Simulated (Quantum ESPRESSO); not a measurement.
# Collinear magnetic orders of NdH2 with Quantum ESPRESSO

Does NdH2 prefer parallel or opposed moments, or none?

Program: Quantum ESPRESSO 7.5. Level of theory: PBE with U = 7.5 eV on Nd f (atomic projectors); plane waves with SSSP 1.3 efficiency PBE potentials, no spin-orbit coupling. Results are calculated unless marked as measured.

### 1. Set-up

Symmetry: Fm-3m, No. 225, cubic system. The conventional cell has a = 5.470 Å, b = 5.470 Å, c = 5.470 Å, α = 90.00°, β = 90.00°, γ = 90.00°. Nd has 8 H at 2.37 Å nearest. Nearest to H lie 4 Nd at 2.37 Å. Farther neighbours are not listed.

The cell comes from the Crystallography Open Database.

### 2. Start 1: ferro +

The signs are those of the starting moments on the seeded atoms, the atoms that are given a moment.

pw.in

```
&CONTROL
  calculation = 'scf'
  prefix = 'pwscf'
  outdir = './tmp'
  pseudo_dir = './pseudo'
  disk_io = 'nowf'
/
&SYSTEM
  ibrav = 0
  nat = 3
  ntyp = 2
  ecutwfc = 60
  ecutrho = 480
  nbnd = 16
  occupations = 'smearing'
  smearing = 'fd'
  degauss = 0.00999582
  nspin = 2
  starting_magnetization(1) = 0.2143
  starting_magnetization(2) = 0
/
&ELECTRONS
  conv_thr = 6d-09
  electron_maxstep = 150
  mixing_beta = 0.3
/
ATOMIC_SPECIES
Nd    144.2420 Nd.paw.z_14.atompaw.wentzcovitch.v1.2.upf
H       1.0080 H.pbe-rrkjus_psl.1.0.0.UPF
CELL_PARAMETERS angstrom
   0.0000000000    2.7350000000    2.7350000000
   2.7350000000    0.0000000000    2.7350000000
   2.7350000000    2.7350000000    0.0000000000
ATOMIC_POSITIONS crystal
Nd      0.0000000000    0.0000000000    0.0000000000
H       0.2500000000    0.2500000000    0.2500000000
H       0.7500000000    0.7500000000    0.7500000000
K_POINTS automatic
8 8 8 0 0 0
HUBBARD {atomic}
U Nd-4f 7.5000
```

Run with:

```sh
OMP_NUM_THREADS=1 mpirun -n 2 pw.x -nk 2 -in pw.in > pw.out
```

Log:

```text
Program PWSCF v.7.5 starts

     file Nd.paw.z_14.atompaw.wentzcovitch.v1.2.upf: wavefunction(s)  6S 0P 5D 0D 0F renormalized
     Message from routine setup:
     using ibrav=0 with symmetry is DISCOURAGED, use correct ibrav instead

     K-points division:     npool     =       2
     Subspace diagonalization in iterative solution of the eigenvalue problem:

     G-vector sticks info
     --------------------
     sticks:   dense  smooth     PW     G-vecs:    dense   smooth      PW
     Sum        1777     877    265                49061    17261    2891

     Using Slab Decomposition

     bravais-lattice index     =            0
     lattice parameter (alat)  =       7.3092  a.u.
     unit-cell volume          =     276.1205 (a.u.)^3
     number of atoms/cell      =            3
     number of atomic types    =            2
     number of electrons       =        16.00
     number of Kohn-Sham states=           16
     kinetic-energy cutoff     =      60.0000  Ry
     charge density cutoff     =     480.0000  Ry
     scf convergence threshold =      6.0E-09
     mixing beta               =       0.3000
     number of iterations used =            8  plain     mixing
     Exchange-correlation= PBE
                           (   1   4   3   4   0   0   0)
     Hubbard projectors: atomic
     Hubbard parameters of DFT+U (Dudarev formulation) in eV:
     U(Nd-4f) =  7.5000

     Internal variables: lda_plus_u =T, lda_plus_u_kind = 0

     Internal variables: orbital_resolved =F, hub_pot_fix =F, apply_U = F

     celldm(1)=   7.309223  celldm(2)=   0.000000  celldm(3)=   0.000000
     celldm(4)=   0.000000  celldm(5)=   0.000000  celldm(6)=   0.000000

     crystal axes: (cart. coord. in units of alat)
               a(1) = (   0.000000   0.707107   0.707107 )
               a(2) = (   0.707107   0.000000   0.707107 )
               a(3) = (   0.707107   0.707107   0.000000 )

     reciprocal axes: (cart. coord. in units 2 pi/alat)
               b(1) = ( -0.707107  0.707107  0.707107 )
               b(2) = (  0.707107 -0.707107  0.707107 )
               b(3) = (  0.707107  0.707107 -0.707107 )

     PseudoPot. # 1 for Nd read from file:
     Nd.paw.z_14.atompaw.wentzcovitch.v1.2.upf
     Pseudo is Projector augmented-wave + core cor, Zval = 14.0
     Generated using ATOMPAW code
     Shape of augmentation charge: BESSEL
     Using radial grid of 1105 points,  8 beta functions with:
                l(1) =   0
                l(2) =   0
                l(3) =   1
                l(4) =   1
                l(5) =   2
                l(6) =   2
                l(7) =   3
                l(8) =   3
     Q(r) pseudized with 0 coefficients

     PseudoPot. # 2 for H  read from file:
     H.pbe-rrkjus_psl.1.0.0.UPF
     Pseudo is Ultrasoft, Zval =  1.0
     Generated using "atomic" code by A. Dal Corso  v.5.1
     Using radial grid of  929 points,  2 beta functions with:
                l(1) =   0
                l(2) =   0
     Q(r) pseudized with 0 coefficients

     atomic species   valence    mass     pseudopotential
     Nd               14.00   144.24200     Nd( 1.00)
     H                 1.00     1.00800     H ( 1.00)

     Starting magnetic structure
     atomic species   magnetization
     Nd              0.214
     H               0.000

     48 Sym. Ops., with inversion, found

   Cartesian axes

     site n.     atom                  positions (alat units)
         1        Nd     tau(   1) = (   0.0000000   0.0000000   0.0000000  )
         2        H      tau(   2) = (   0.3535534   0.3535534   0.3535534  )
         3        H      tau(   3) = (   1.0606602   1.0606602   1.0606602  )

     number of k points=    29  Fermi-Dirac smearing, width (Ry)=  0.0100
                       cart. coord. in units 2pi/alat
        k(    1) = (   0.0000000   0.0000000   0.0000000), wk =   0.0019531
        k(    2) = (   0.0883883   0.0883883  -0.0883883), wk =   0.0156250
        k(    3) = (   0.1767767   0.1767767  -0.1767767), wk =   0.0156250
        k(    4) = (   0.2651650   0.2651650  -0.2651650), wk =   0.0156250
        k(    5) = (  -0.3535534  -0.3535534   0.3535534), wk =   0.0078125
        [... 24 further k-points ...]

     Dense  grid:    49061 G-vectors     FFT dimensions: (  54,  54,  54)

     Smooth grid:    17261 G-vectors     FFT dimensions: (  40,  40,  40)

     Generating pointlists ...
     new r_m :   0.2526 (alat units)  1.8463 (a.u.) for type    1
     new r_m :   0.2526 (alat units)  1.8463 (a.u.) for type    2

     Initial potential from superposition of free atoms

     starting charge      15.9938, renormalised to      16.0000

     STARTING HUBBARD OCCUPATIONS:

     =================== HUBBARD OCCUPATIONS ===================
     ------------------------ ATOM    1 ------------------------
     Tr[ns(  1)] (up, down, total) =   3.00000  0.00000  3.00000
     Atomic magnetic moment for atom   1 =   3.00000
     [... lines left out ...]
     Number of occupied Hubbard levels =    3.0000

     Atomic wfc used for Hubbard projectors are NOT orthogonalized

     Starting wfcs are   34 randomized atomic wfcs
     Checking if some PAW data can be deallocated...

     Self-consistent Calculation

     iteration #  1     ecut=    60.00 Ry     beta= 0.30
     Davidson diagonalization with overlap
     ethr =  1.00E-02,  avg # of iterations =  1.9

     =================== HUBBARD OCCUPATIONS ===================
     ------------------------ ATOM    1 ------------------------
     Tr[ns(  1)] (up, down, total) =   3.34934  0.02609  3.37543
     Atomic magnetic moment for atom   1 =   3.32325
     [... lines left out ...]
     Number of occupied Hubbard levels =    3.3754

     total energy              =    -539.33475663 Ry
     estimated scf accuracy    <       0.21780088 Ry

     total magnetization       =     3.66 Bohr mag/cell
     absolute magnetization    =     3.71 Bohr mag/cell

     iteration #  2     ecut=    60.00 Ry     beta= 0.30
     Davidson diagonalization with overlap
     ethr =  1.36E-03,  avg # of iterations =  1.4

     total energy              =    -539.44597345 Ry
     estimated scf accuracy    <       0.35741910 Ry

     total magnetization       =     3.80 Bohr mag/cell
     absolute magnetization    =     3.86 Bohr mag/cell

     iteration #  3     ecut=    60.00 Ry     beta= 0.30
     Davidson diagonalization with overlap
     ethr =  1.36E-03,  avg # of iterations =  1.1

     total energy              =    -539.52255400 Ry
     estimated scf accuracy    <       0.32125011 Ry

     total magnetization       =     3.69 Bohr mag/cell
     absolute magnetization    =     3.75 Bohr mag/cell

     [... further iterations left out ...]

     iteration # 15     ecut=    60.00 Ry     beta= 0.30
     Davidson diagonalization with overlap
     ethr =  1.74E-09,  avg # of iterations =  2.1

     total energy              =    -539.80477291 Ry
     estimated scf accuracy    <       0.00000005 Ry

     total magnetization       =     3.17 Bohr mag/cell
     absolute magnetization    =     3.22 Bohr mag/cell

     iteration # 16     ecut=    60.00 Ry     beta= 0.30
     Davidson diagonalization with overlap
     ethr =  3.31E-10,  avg # of iterations =  4.2

     total energy              =    -539.80477295 Ry
     estimated scf accuracy    <       0.00000002 Ry

     total magnetization       =     3.17 Bohr mag/cell
     absolute magnetization    =     3.22 Bohr mag/cell

     iteration # 17     ecut=    60.00 Ry     beta= 0.30
     Davidson diagonalization with overlap
     ethr =  1.02E-10,  avg # of iterations =  1.2

     total energy              =    -539.80477295 Ry
     estimated scf accuracy    <          8.4E-09 Ry

     total magnetization       =     3.17 Bohr mag/cell
     absolute magnetization    =     3.22 Bohr mag/cell

     iteration # 18     ecut=    60.00 Ry     beta= 0.30
     Davidson diagonalization with overlap
     ethr =  5.26E-11,  avg # of iterations =  2.6

     Magnetic moment per site  (integrated on atomic sphere of radius R)
     atom   1 (R=0.253)  charge=  9.5538  magn=  2.9068
     atom   2 (R=0.253)  charge=  1.4267  magn= -0.0021
     atom   3 (R=0.253)  charge=  1.4267  magn= -0.0021

     End of self-consistent calculation

     =================== HUBBARD OCCUPATIONS ===================
     ------------------------ ATOM    1 ------------------------
     Tr[ns(  1)] (up, down, total) =   3.03654  0.03170  3.06824
     Atomic magnetic moment for atom   1 =   3.00484
     [... lines left out ...]
     Number of occupied Hubbard levels =    3.0682

     [... lines left out ...]
     the Fermi energy is    10.2451 ev

!    total energy              =    -539.80477295 Ry
     estimated scf accuracy    <          2.0E-10 Ry
     smearing contrib. (-TS)   =      -0.00350184 Ry
     internal energy E=F+TS    =    -539.80127111 Ry

     The total energy is F=E-TS. E is the sum of the following terms:
     one-electron contribution =     -26.82218531 Ry
     hartree contribution      =      24.59433179 Ry
     xc contribution           =     -15.50007412 Ry
     ewald contribution        =     -92.37775666 Ry
     Hubbard energy            =       0.01904110 Ry
     one-center paw contrib.   =    -429.71462790 Ry

     total magnetization       =     3.17 Bohr mag/cell
     absolute magnetization    =     3.22 Bohr mag/cell

     convergence has been achieved in  18 iterations

=------------------------------------------------------------------------------=
   JOB DONE.
=------------------------------------------------------------------------------=
```

Wall time 82 s (2 MPI ranks of Arm Neoverse V1, shared host); peak memory 0.66 GiB.

Spin moment in the atom's sphere by atom:

```tsv
atom	spin moment in the atom's sphere (μB)
Nd1	2.91
H2	0.00
H3	0.00
```

Read from the output:

```yaml
smearing_term_ts: 0.04765 eV
magnetization: 3.168 μB
absolute_magnetization: 3.217 μB
final_state: ferromagnetic
```

(Continued in part 2 of 3.)

[Logs and program files are shortened in this print: banners, set-up blocks, solver, clock and traceback lines can be left out without a mark of their own.]

[Logs are printed without paths, hosts, clocks, repeated set-up lines and the standing remarks that a program may print on its own settings, such as how far it seeks lower states.]

[Hosts, paths, dates, database ids (printed as entryN), source tags and the programs' standing remarks are cut or masked in the printed files.]

[Where a cell is said to come from a database of computed structures, the database is the Materials Project.]
